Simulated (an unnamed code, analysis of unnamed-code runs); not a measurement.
# The substitutional impurity Mg_B in BN (F-43m) at charge 0

Aim: the structure, spin and electronic states of Mg_B in BN (F-43m) with charge 0. The model is a cell of 64 host atoms with 1 B taken out and 1 Mg put in.

Calculated with the unnamed code; plane-wave PAW DFT, LDA; relaxation and single points of a defect supercell.

### 1. Set-up

The cell holds 64 atoms: 31 B, 32 N and 1 Mg. Cell: a = 7.161 Å, b = 7.161 Å, c = 7.161 Å, α = 90.0°, β = 90.0°, γ = 90.0°. It derives from BN (space group F-43m). Nearest the centre at fractional (0.500, 0.500, 0.500): Mg57 at 0.00 Å, N31 at 1.55 Å, N46 at 1.55 Å, N53 at 1.55 Å, N8 at 1.55 Å, B27 at 2.53 Å, B19 at 2.53 Å, B12 at 2.53 Å.

Structure file:

```xyz
64
Lattice="7.1611 0.0000 0.0000 0.0000 0.0000 -7.1611 0.0000 7.1611 0.0000" Properties=species:S:1:pos:R:3 pbc="T T T"
B     0.0000    0.0000    0.0000
B     0.0000    1.7903   -1.7903
B     1.7903    1.7903    0.0000
B     1.7903    0.0000   -1.7903
N     0.8951    2.6854   -0.8951
N     0.8951    0.8951   -2.6854
N     2.6854    0.8951   -0.8951
N     2.6854    2.6854   -2.6854
B     0.0000    3.5806    0.0000
B     0.0000    5.3708   -1.7903
B     1.7903    5.3708    0.0000
B     1.7903    3.5806   -1.7903
N     0.8951    6.2660   -0.8951
N     0.8951    4.4757   -2.6854
N     2.6854    4.4757   -0.8951
N     2.6854    6.2660   -2.6854
B     0.0000    0.0000   -3.5806
B     0.0000    1.7903   -5.3708
B     1.7903    1.7903   -3.5806
B     1.7903    0.0000   -5.3708
N     0.8951    2.6854   -4.4757
N     0.8951    0.8951   -6.2660
N     2.6854    0.8951   -4.4757
N     2.6854    2.6854   -6.2660
B     0.0000    3.5806   -3.5806
B     0.0000    5.3708   -5.3708
B     1.7903    5.3708   -3.5806
B     1.7903    3.5806   -5.3708
N     0.8951    6.2660   -4.4757
N     0.8951    4.4757   -6.2660
N     2.6854    4.4757   -4.4757
N     2.6854    6.2660   -6.2660
B     3.5806    0.0000    0.0000
B     3.5806    1.7903   -1.7903
B     5.3708    1.7903    0.0000
B     5.3708    0.0000   -1.7903
N     4.4757    2.6854   -0.8951
N     4.4757    0.8951   -2.6854
N     6.2660    0.8951   -0.8951
N     6.2660    2.6854   -2.6854
B     3.5806    3.5806    0.0000
B     3.5806    5.3708   -1.7903
B     5.3708    5.3708    0.0000
B     5.3708    3.5806   -1.7903
N     4.4757    6.2660   -0.8951
N     4.4757    4.4757   -2.6854
N     6.2660    4.4757   -0.8951
N     6.2660    6.2660   -2.6854
B     3.5806    0.0000   -3.5806
B     3.5806    1.7903   -5.3708
B     5.3708    1.7903   -3.5806
B     5.3708    0.0000   -5.3708
N     4.4757    2.6854   -4.4757
N     4.4757    0.8951   -6.2660
N     6.2660    0.8951   -4.4757
N     6.2660    2.6854   -6.2660
Mg    3.5806    3.5806   -3.5806
B     3.5806    5.3708   -5.3708
B     5.3708    5.3708   -3.5806
B     5.3708    3.5806   -5.3708
N     4.4757    6.2660   -4.4757
N     4.4757    4.4757   -6.2660
N     6.2660    4.4757   -4.4757
N     6.2660    6.2660   -6.2660
```

The host's dielectric constants go in as inputs: 4.61 for the electrons alone, 6.79 with the ions, computed on the host (DFPT, PBEsol, on the LDA cell), and a cell off the functional's own equilibrium shifts the ionic part.

The cell's shortest repeat is 7.2 Å.

The run is spin-polarised, with the moment locked to 1 μB.

### 2. Relaxation, LDA

Each atom starts 0.05 Å or so off its site in a random direction: a symmetric start keeps its symmetry, and would miss off-centre moves and Jahn–Teller distortions. Forces are taken at the zone centre alone. The electron count is odd, so at least one spin is unpaired; this run locks the moment at 1 μB.

Contents of q0_M1.relax_smeared/input.yaml:

```yaml
crystal:
  lattice:
    - [7.16112293, 0.0, 0.0]
    - [0.0, 0.0, -7.16112293]
    - [0.0, 7.16112293, 0.0]
  atoms:
    - { symbol: B, position: [0.0, 0.0, 0.0] }
    - { symbol: B, position: [0.0, 0.25, 0.25] }
    - { symbol: B, position: [0.25, 0.0, 0.25] }
    - { symbol: B, position: [0.25, 0.25, 0.0] }
    - { symbol: "N", position: [0.125, 0.125, 0.375] }
    - { symbol: "N", position: [0.125, 0.375, 0.125] }
    - { symbol: "N", position: [0.375, 0.125, 0.125] }
    - { symbol: "N", position: [0.375, 0.375, 0.375] }
    - { symbol: B, position: [0.0, 0.0, 0.5] }
    - { symbol: B, position: [0.0, 0.25, 0.75] }
    - { symbol: B, position: [0.25, 0.0, 0.75] }
    - { symbol: B, position: [0.25, 0.25, 0.5] }
    - { symbol: "N", position: [0.125, 0.125, 0.875] }
    - { symbol: "N", position: [0.125, 0.375, 0.625] }
    - { symbol: "N", position: [0.375, 0.125, 0.625] }
    - { symbol: "N", position: [0.375, 0.375, 0.875] }
    - { symbol: B, position: [0.0, 0.5, 0.0] }
    - { symbol: B, position: [0.0, 0.75, 0.25] }
    - { symbol: B, position: [0.25, 0.5, 0.25] }
    - { symbol: B, position: [0.25, 0.75, 0.0] }
    - { symbol: "N", position: [0.125, 0.625, 0.375] }
    - { symbol: "N", position: [0.125, 0.875, 0.125] }
    - { symbol: "N", position: [0.375, 0.625, 0.125] }
    - { symbol: "N", position: [0.375, 0.875, 0.375] }
    - { symbol: B, position: [0.0, 0.5, 0.5] }
    - { symbol: B, position: [0.0, 0.75, 0.75] }
    - { symbol: B, position: [0.25, 0.5, 0.75] }
    - { symbol: B, position: [0.25, 0.75, 0.5] }
    - { symbol: "N", position: [0.125, 0.625, 0.875] }
    - { symbol: "N", position: [0.125, 0.875, 0.625] }
    - { symbol: "N", position: [0.375, 0.625, 0.625] }
    - { symbol: "N", position: [0.375, 0.875, 0.875] }
    - { symbol: B, position: [0.5, 0.0, 0.0] }
    - { symbol: B, position: [0.5, 0.25, 0.25] }
    - { symbol: B, position: [0.75, 0.0, 0.25] }
    - { symbol: B, position: [0.75, 0.25, 0.0] }
    - { symbol: "N", position: [0.625, 0.125, 0.375] }
    - { symbol: "N", position: [0.625, 0.375, 0.125] }
    - { symbol: "N", position: [0.875, 0.125, 0.125] }
    - { symbol: "N", position: [0.875, 0.375, 0.375] }
    - { symbol: B, position: [0.5, 0.0, 0.5] }
    - { symbol: B, position: [0.5, 0.25, 0.75] }
    - { symbol: B, position: [0.75, 0.0, 0.75] }
    - { symbol: B, position: [0.75, 0.25, 0.5] }
    - { symbol: "N", position: [0.625, 0.125, 0.875] }
    - { symbol: "N", position: [0.625, 0.375, 0.625] }
    - { symbol: "N", position: [0.875, 0.125, 0.625] }
    - { symbol: "N", position: [0.875, 0.375, 0.875] }
    - { symbol: B, position: [0.5, 0.5, 0.0] }
    - { symbol: B, position: [0.5, 0.75, 0.25] }
    - { symbol: B, position: [0.75, 0.5, 0.25] }
    - { symbol: B, position: [0.75, 0.75, 0.0] }
    - { symbol: "N", position: [0.625, 0.625, 0.375] }
    - { symbol: "N", position: [0.625, 0.875, 0.125] }
    - { symbol: "N", position: [0.875, 0.625, 0.125] }
    - { symbol: "N", position: [0.875, 0.875, 0.375] }
    - { symbol: Mg, position: [0.5, 0.5, 0.5] }
    - { symbol: B, position: [0.5, 0.75, 0.75] }
    - { symbol: B, position: [0.75, 0.5, 0.75] }
    - { symbol: B, position: [0.75, 0.75, 0.5] }
    - { symbol: "N", position: [0.625, 0.625, 0.875] }
    - { symbol: "N", position: [0.625, 0.875, 0.625] }
    - { symbol: "N", position: [0.875, 0.625, 0.625] }
    - { symbol: "N", position: [0.875, 0.875, 0.875] }
  host:
    repeats: [2, 2, 2]
    atoms:
      - { symbol: B, position: [0.0, 0.0, 0.0] }
      - { symbol: B, position: [0.0, 0.5, 0.5] }
      # ... 6 more atoms of the perfect host
basis:
  ecutwfc: 420
  xc_grid: 2
hamiltonian:
  xc: lda
kpoints:
  mp_grid: { grid: [1, 1, 1] }
magnetization:
  spin_polarized: true
  initial_magnetization: 1
  spin_locking: { lock_magnetization: hard }
scf:
  occupations: { method: fermi_dirac, width: 0.01 }
  max_iter: 100
output:
  forces: true
  charged_corrections:
    epsilon: 4.61
    static_epsilon: 6.79
    defect_position: [0.5, 0.5, 0.5]
relax:
  f_tol: 0.01
  max_steps: 80
  random_displacement: { amplitude: 0.05, seed: 808 }
checkpoint:
  write: "../q0_M1.relax_smeared.run"
  compress: false
  write_wavefunctions: true
  write_every: 100000
```

Command:

```
dft run input.yaml --threads 4 --pin off --max-ram 8478MiB --backend cpu --events-out ev --progress --plain --runs-dir out
```

Numbers of over 12 decimals in the logs are rounded to 6 here.

The log of the run:

```text
[... repeated set-up lines and file paths are left out, and long positions are rounded to six places ...]
Engine: dft, aarch64-unknown-linux-gnu
Pseudopotentials: kind: paw
Pseudopotential: B, paw, valence charge 3, recommended cutoff 420 eV (normal), B.paw
Pseudopotential: N, paw, valence charge 5, recommended cutoff 420 eV (normal), N.paw
Pseudopotential: Mg, paw, valence charge 10, recommended cutoff 420 eV (normal), Mg.paw
Functional definition: SPW92
  exchange = slater_x
  correlation = pw_c
Crystal: 64 atoms, lattice volume = 367.234 Å³
Basis set: ecut = 420 eV, 7123 PW (Γ), exchange–correlation on 96×96×96 points (8 copies of the dense FFT grid, shifted against one another)
Bands: 196, of which v1, the nominal top of the filled ones, is band 132 counted from 1 (131 counted from 0)
Symmetry: 1 space group operations
k-points: 1
Non-local potential: B, projectors of the file, l = 0: 2, l = 1: 2, l = 2: 1
Non-local potential: N, projectors of the file, l = 0: 2, l = 1: 2, l = 2: 1
Non-local potential: Mg, projectors of the file, l = 0: 3, l = 1: 2, l = 2: 1
PAW form: soft (Blöchl's): semilocal exchange-correlation on the pseudo side does not see the compensation charge
PAW frozen core: B, regenerated for the run's functional, and the local potential with it (the file was generated under x = pbe(κ = 0.804, μ = 0.219515), c = pbe(β = 0.066725))
PAW frozen core: N, regenerated for the run's functional, and the local potential with it (the file was generated under x = pbe(κ = 0.804, μ = 0.219515), c = pbe(β = 0.066725))
PAW frozen core: Mg, regenerated for the run's functional, and the local potential with it (the file was generated under x = pbe(κ = 0.804, μ = 0.219515), c = pbe(β = 0.066725))
PAW one-centre angular grid: B, 110 points (default); XC on 64 Gauss nodes
PAW one-centre angular grid: N, 110 points (default); XC on 64 Gauss nodes
PAW one-centre angular grid: Mg, 110 points (default); XC on 64 Gauss nodes
Initial density: superposition of atomic densities (chi_scale 0.1, normalization cell, long waves kept (reshape's long-wave potential 0.24 eV rms))
Starting moments: Σ|m| = 1 μB on 64 of 64 sites
Initial wavefunctions: pseudopotential atomic-orbital guess
Functional: x = slater, c = lda
SCF iter   1: F=—  HF=-18612.211755 eV  |F-HF|=—  |Δ(HF+E_count)|=         —  Δρ=8.33e-2 (↑8.33e-2 ↓8.16e-2)  dr2=9.54e1  dr2_m=3.48e-2  M=1.000 μB ∫|m|=1.003 μB  β_m=0.30  ethr=3.10e-3  ⟨swp⟩=6.0  Hψ=1542  notcnv=0  defer=88
preconditioner: auto → Resta (q_TF=auto, 2.581 Å⁻¹)  ε∞=3.8  [insulator: Δε(μ)=0.108 eV  Ē_g=18.341 eV  σ=0.010 eV  W_gap=0.99  n_scr=92 (ndim 8)  ℏωp=30.9 eV  f_vac=0.000  D(μ)=0.93/eV (n_scr^D=0)  ε∞_Penn≈3.8]
spin=Collinear: Resta preconditioning applied to the charge; magnetization (m = ρ↑ − ρ↓) channel mixes plain (no charge-response kernel on spin).
SCF iter   2: F=—  HF=-18590.027254 eV  |F-HF|=—  |Δ(HF+E_count)|=    2.22e1  Δρ=5.04e-2 (↑5.04e-2 ↓4.91e-2)  dr2=3.35e1  dr2_m=1.53e-2  M=1.000 μB ∫|m|=1.012 μB  β_m=0.50  ethr=3.10e-3  ⟨swp⟩=3.0  Hψ=738  notcnv=0  defer=110
SCF iter   3: F=—  HF=-18578.188294 eV  |F-HF|=—  |Δ(HF+E_count)|=    1.18e1  Δρ=1.67e-2 (↑1.45e-2 ↓1.67e-2)  dr2=2.26e0  dr2_m=5.83e-2  M=1.000 μB ∫|m|=1.059 μB  β_m=0.67  ethr=3.10e-3  ⟨swp⟩=3.0  Hψ=582  notcnv=0  defer=110
SCF iter   4: F=—  HF=-18577.602748 eV  |F-HF|=—  |Δ(HF+E_count)|=   5.86e-1  Δρ=1.10e-2 (↑4.78e-3 ↓1.10e-2)  dr2=8.93e-1  dr2_m=5.96e-2  M=1.000 μB ∫|m|=1.078 μB  β_m=0.57  ethr=8.58e-4  ⟨swp⟩=2.0  Hψ=640  notcnv=0  defer=110
SCF iter   5: F=—  HF=-18577.437537 eV  |F-HF|=—  |Δ(HF+E_count)|=   1.65e-1  Δρ=2.53e-3 (↑1.53e-3 ↓2.53e-3)  dr2=3.77e-2  dr2_m=3.00e-3  M=1.000 μB ∫|m|=1.062 μB  β_m=0.61  ethr=3.40e-4  ⟨swp⟩=2.0  Hψ=512  notcnv=0  defer=110
SCF iter   6: F=—  HF=-18577.441386 eV  |F-HF|=—  |Δ(HF+E_count)|=   3.85e-3  Δρ=4.21e-3 (↑7.63e-4 ↓4.21e-3)  dr2=7.66e-2  dr2_m=1.31e-2  M=1.000 μB ∫|m|=1.077 μB  β_m=0.61  ethr=1.43e-5  ⟨swp⟩=2.0  Hψ=524  notcnv=0  defer=110
SCF iter   7: F=—  HF=-18577.436875 eV  |F-HF|=—  |Δ(HF+E_count)|=   4.51e-3  Δρ=2.01e-3 (↑4.37e-4 ↓2.01e-3)  dr2=1.76e-2  dr2_m=2.91e-3  M=1.000 μB ∫|m|=1.066 μB  β_m=0.54  ethr=1.43e-5  ⟨swp⟩=2.0  Hψ=439  notcnv=0  defer=110
SCF iter   8: F=—  HF=-18577.436195 eV  |F-HF|=—  |Δ(HF+E_count)|=   6.80e-4  Δρ=3.68e-4 (↑1.86e-4 ↓3.68e-4)  dr2=6.48e-4  dr2_m=7.19e-5  M=1.000 μB ∫|m|=1.068 μB  β_m=0.51  ethr=6.69e-6  ⟨swp⟩=1.5  Hψ=288  notcnv=0  defer=110
SCF iter   9: F=—  HF=-18577.436186 eV  |F-HF|=—  |Δ(HF+E_count)|=   8.52e-6  Δρ=1.89e-4 (↑7.38e-5 ↓1.89e-4)  dr2=1.47e-4  dr2_m=2.58e-5  M=1.000 μB ∫|m|=1.069 μB  β_m=0.66  ethr=2.46e-7  ⟨swp⟩=2.0  Hψ=377  notcnv=0  defer=110
SCF iter  10: F=—  HF=-18577.436189 eV  |F-HF|=—  |Δ(HF+E_count)|=   3.13e-6  Δρ=2.91e-5 (↑1.77e-5 ↓2.91e-5)  dr2=4.05e-6  dr2_m=4.16e-7  M=1.000 μB ∫|m|=1.069 μB  β_m=0.65  ethr=5.58e-8  ⟨swp⟩=2.0  Hψ=290  notcnv=0  defer=110
SCF iter  11: F=—  HF=-18577.436189 eV  |F-HF|=—  |Δ(HF+E_count)|=   3.05e-7  Δρ=2.18e-5 (↑4.58e-6 ↓2.18e-5)  dr2=1.99e-6  dr2_m=3.48e-7  M=1.000 μB ∫|m|=1.069 μB  β_m=0.64  ethr=9.51e-10  ⟨swp⟩=4.0  Hψ=933  notcnv=0
SCF iter  12: F=—  HF=-18577.436189 eV  |F-HF|=—  |Δ(HF+E_count)|=   1.10e-7  Δρ=7.29e-6 (↑2.17e-6 ↓7.29e-6)  dr2=2.18e-7  dr2_m=3.88e-8  M=1.000 μB ∫|m|=1.069 μB  β_m=0.63  ethr=7.55e-10  ⟨swp⟩=3.0  Hψ=857  notcnv=0
SCF iter  13: F=-18577.436189 eV  HF=-18577.436189 eV  |F-HF|=4.82e-9  |Δ(HF+E_count)|=   1.41e-8  Δρ=9.28e-7 (↑7.25e-7 ↓9.28e-7)  dr2=7.60e-9  dr2_m=3.49e-10  M=1.000 μB ∫|m|=1.069 μB  ethr=8.31e-11  ⟨swp⟩=2.5  Hψ=668  notcnv=0
SCF 1 converged in 13 iterations: F = -18577.436189 eV  dr2 = 7.60e-9
  greatest PAW one-centre occupation: 1.010 electrons in one spin orbital (limit 2), on the Mg atom at site 56 (counted from 0), in its partial waves of l = 1
relax step   1: F+E_penalty+E_count = -18577.43618933 eV  Δ(F+E_penalty+E_count) = +0.000e0 eV  max|allowed force component| = 1.347e1 eV/Å  Δτ_max = 0.0000 Å  (13 SCF iters, dr2 threshold 2.50e-6 eV, accepted)
[...]
relax step   2: F+E_penalty+E_count = -18585.97482781 eV  Δ(F+E_penalty+E_count) = -8.539e0 eV  max|allowed force component| = 6.694e0 eV/Å  Δτ_max = 0.1349 Å  (10 SCF iters, dr2 threshold 1.00e-4 eV, accepted)
relax step   3: F+E_penalty+E_count = -18589.54958899 eV  Δ(F+E_penalty+E_count) = -3.575e0 eV  max|allowed force component| = 2.281e-1 eV/Å  Δτ_max = 0.1783 Å  (12 SCF iters, dr2 threshold 1.00e-4 eV, accepted)
relax step   4: F+E_penalty+E_count = -18589.50727385 eV  Δ(F+E_penalty+E_count) = +4.232e-2 eV  max|allowed force component| = 4.050e-1 eV/Å  Δτ_max = 0.0204 Å  (14 SCF iters, dr2 threshold 3.25e-6 eV, rejected (line search))
relax step   5: F+E_penalty+E_count = -18589.57074459 eV  Δ(F+E_penalty+E_count) = -2.116e-2 eV  max|allowed force component| = 5.740e-2 eV/Å  Δτ_max = 0.0084 Å  (13 SCF iters, accepted)
relax step   6: F+E_penalty+E_count = -18589.57243020 eV  Δ(F+E_penalty+E_count) = -1.686e-3 eV  max|allowed force component| = 1.762e-2 eV/Å  Δτ_max = 0.0090 Å  (13 SCF iters, dr2 threshold 2.06e-7 eV, accepted)
[...]
relax step   7: F+E_penalty+E_count = -18589.57252154 eV  Δ(F+E_penalty+E_count) = -9.135e-5 eV  max|allowed force component| = 6.576e-3 eV/Å  Δτ_max = 0.0017 Å  (9 SCF iters, accepted)
NSCF: frozen V_eff on 1 k-points
the band table was solved once a step of the walk had ended and its energy, with any forces and stress, was formed, with the checks that follow a solve (1988 applications of the Hamiltonian). They found nothing against the state; [...]
SCF converged after 9 iterations
Stability checked in part: among states of this total moment the steps that led to this state did not find it unstable. No probe was made; neither looks for a lower state of another moment (fixed_total_moment; see scf.lower_state_search)
Magnetization: 1.0000 μB (132.0000 up, 131.0000 down)
Absolute magnetization: 1.0551 μB (∫|ρ↑−ρ↓|, with the PAW one-centre terms)
Spin contamination: 0.0003 ħ² per cell (⟨S²⟩ above its minimum at these occupations)
Per-site moments (μB) at R_I (Å): [(0.000218321, 0.639335), (-0.00018251, 0.636410), (-0.000181529, 0.636416), [... 61 left out ...]
Free energy (F): -18589.572522 eV
Harris-Foulkes:  -18589.572522 eV  (|F-HF|=4.07e-8)
Internal energy: -18589.553428 eV  (E = F + TS)
E sigma→0 (E₀):  -18589.562975 eV
Entropy (-TS):   -0.019094 eV (-0.298 meV/atom)
Fermi energy:    11.935702 (↑ 13.899835, ↓ 11.935702) eV
--- Per-component energies (eV) ---
  E_band       = 648.355577
  E_kinetic    = 6048.894408
  E_local      = -7008.517904  (includes V_loc(G=0)·N_el)
  E_nonlocal   = 1970.975500
  E_hartree    = 2079.354570
  E_xc         = -2981.351297
  E_vxc        = -3726.179228  (∫ρ·V_xc dr)
  E_paw        = -6328.579218  (= ΣΔE_a)
  E_vpaw       = -795.529645  (= ΣTr[D̂ρ^β])
  E_aug_tail   = 0.003202  (compensation charges beyond the density's cutoff)
  E_ewald      = -12374.465440
  E_core_change = 4.132752  (= ΣΔE_core)
  E_smearing   = -0.019094  (= −TS)
  E_closure    = 0.000000  (closes the sum)
  Σ components = -18589.572522   (vs F -18589.572522, Δ=0.00e0)
--- Forces (eV/Å), atoms counted from 1 ---
  atom   1  B     -0.00067439     0.00016763    -0.00014825
  atom   2  B     -0.00036227     0.00285982    -0.00371718
  [... 5 atoms left out ...]
  atom   8  N     -0.00065558    -0.00194392    -0.00036398
  [... 3 atoms left out ...]
  atom  12  B      0.00336977     0.00032918    -0.00354981
  [... 6 atoms left out ...]
  atom  19  B      0.00094613     0.00137257     0.00554904
  [... 11 atoms left out ...]
  atom  31  N     -0.00270932     0.00333236    -0.00257229
  [... 2 atoms left out ...]
  atom  34  B     -0.00351747     0.00416840    -0.00360014
  [... 7 atoms left out ...]
  atom  42  B     -0.00072190    -0.00428098    -0.00383554
  [... 1 atom left out ...]
  atom  44  B     -0.00288417     0.00454475    -0.00161985
  [... 1 atom left out ...]
  atom  46  N      0.00179993     0.00060913    -0.00009993
  [... 6 atoms left out ...]
  atom  53  N      0.00202295    -0.00041418    -0.00069271
  [... 3 atoms left out ...]
  atom  57  Mg     0.00195581    -0.00118190    -0.00014953
  [... 7 atoms left out ...]
  max |Σ_I F_I| component: 3.47e-4 eV/Å
--- Band table (eV) ---
  k-point 0 ↑: bands = ["-59.9290", "-27.4072", "-27.4070", "-27.4067", [... 188 left out ...] "24.1922", "24.1960", "24.1963", "24.1966"]
  k-point 0 ↓: bands = ["-59.9174", "-27.3923", "-27.3921", "-27.3919", [... 188 left out ...] "24.2098", "24.2101", "24.2104", "24.2305"]
--- Relaxed structure (7 steps of the walk, 6 accepted, 0 SCFs on fresh bases) ---
  F+E_penalty+E_count = -18589.57252154 eV   max|allowed force component| = 6.576e-3 eV/Å
  atoms:
    - { symbol: B, position: [0.000170, -4.007968045486236e-5, 0.000119] }
    - { symbol: B, position: [-0.000801, 0.249491, 0.249663] }
    [... 5 atoms left out ...]
    - { symbol: N, position: [0.354233, 0.354019, 0.354202] }
    [... 3 atoms left out ...]
    - { symbol: B, position: [0.246859, 0.246654, 0.496811] }
    [... 6 atoms left out ...]
    - { symbol: B, position: [0.246880, 0.496679, 0.246840] }
    [... 11 atoms left out ...]
    - { symbol: N, position: [0.354263, 0.645860, 0.646021] }
    [... 2 atoms left out ...]
    - { symbol: B, position: [0.496857, 0.246654, 0.246817] }
    [... 7 atoms left out ...]
    - { symbol: B, position: [0.503492, 0.246653, 0.753433] }
    [... 1 atom left out ...]
    - { symbol: B, position: [0.753456, 0.246670, 0.503424] }
    [... 1 atom left out ...]
    - { symbol: N, position: [0.646063, 0.354035, 0.646037] }
    [... 6 atoms left out ...]
    - { symbol: N, position: [0.646047, 0.645858, 0.354229] }
    [... 3 atoms left out ...]
    - { symbol: Mg, position: [0.500143, 0.499932, 0.500120] }
    [... 7 atoms left out ...]
```

Run time: 35 s. Hardware: 4 threads of Arm Neoverse V2, shared host; peak memory 0.69 GiB.

The steps of the relaxation:

| step | energy less that of the first step (eV) | largest force component (eV/Å) |
| --- | --- | --- |
| 1 | 0.0000 | 13.4667 |
| 2 | -8.5386 | 6.6945 |
| 3 | -12.1134 | 0.2281 |
| 4 | -12.0711 | 0.4050 |
| 5 | -12.1346 | 0.0574 |
| 6 | -12.1362 | 0.0176 |
| 7 | -12.1363 | 0.0066 |

Relaxation step 4 was tried and not accepted.

The atoms that moved most (Å, from the sites as typed, ahead of the random displacement):

| atom | dx | dy | dz | length |
| --- | --- | --- | --- | --- |
| N8 | -0.150 | -0.150 | 0.150 | 0.260 |
| N46 | 0.150 | 0.150 | 0.150 | 0.259 |
| N31 | -0.150 | 0.150 | -0.150 | 0.259 |
| N53 | 0.150 | -0.150 | -0.150 | 0.259 |
| B50 | 0.024 | -0.024 | -0.024 | 0.041 |
| B42 | 0.024 | 0.024 | 0.024 | 0.041 |
| B12 | -0.024 | -0.024 | 0.024 | 0.041 |
| B58 | -0.024 | 0.024 | -0.024 | 0.041 |

The largest force component ends at 0.0066 eV/Å, within the tolerance of 0.01 eV/Å. The energy fell by 12.14 eV, counted from the randomly displaced start.

Neighbours of Mg57 at the end:

| atom | distance (Å) |
| --- | --- |
| N31 | 1.810 |
| N53 | 1.810 |
| N46 | 1.810 |
| N8 | 1.810 |
| B19 | 2.565 |
| B27 | 2.565 |
| B12 | 2.565 |
| B44 | 2.565 |
| B34 | 2.565 |
| B51 | 2.565 |
| B28 | 2.565 |
| B59 | 2.565 |
| B42 | 2.565 |
| B58 | 2.566 |
| B60 | 2.566 |
| B50 | 2.566 |

[end of part 1 of 2]

[Logs are printed without paths, hosts, clocks, repeated set-up lines and the standing remarks that a program may print on its own settings, such as how far it seeks lower states.]

[Hosts, paths, dates, database ids (printed as entryN), source tags and the programs' standing remarks are cut or masked in the printed files.]

[A defect's name tells the site on which it was built; relaxed atoms can leave that site.]

[For some hosts the program warned that the k-mesh of the response run may be too coarse for force constants and the static dielectric constant; such warnings are not shown here.]
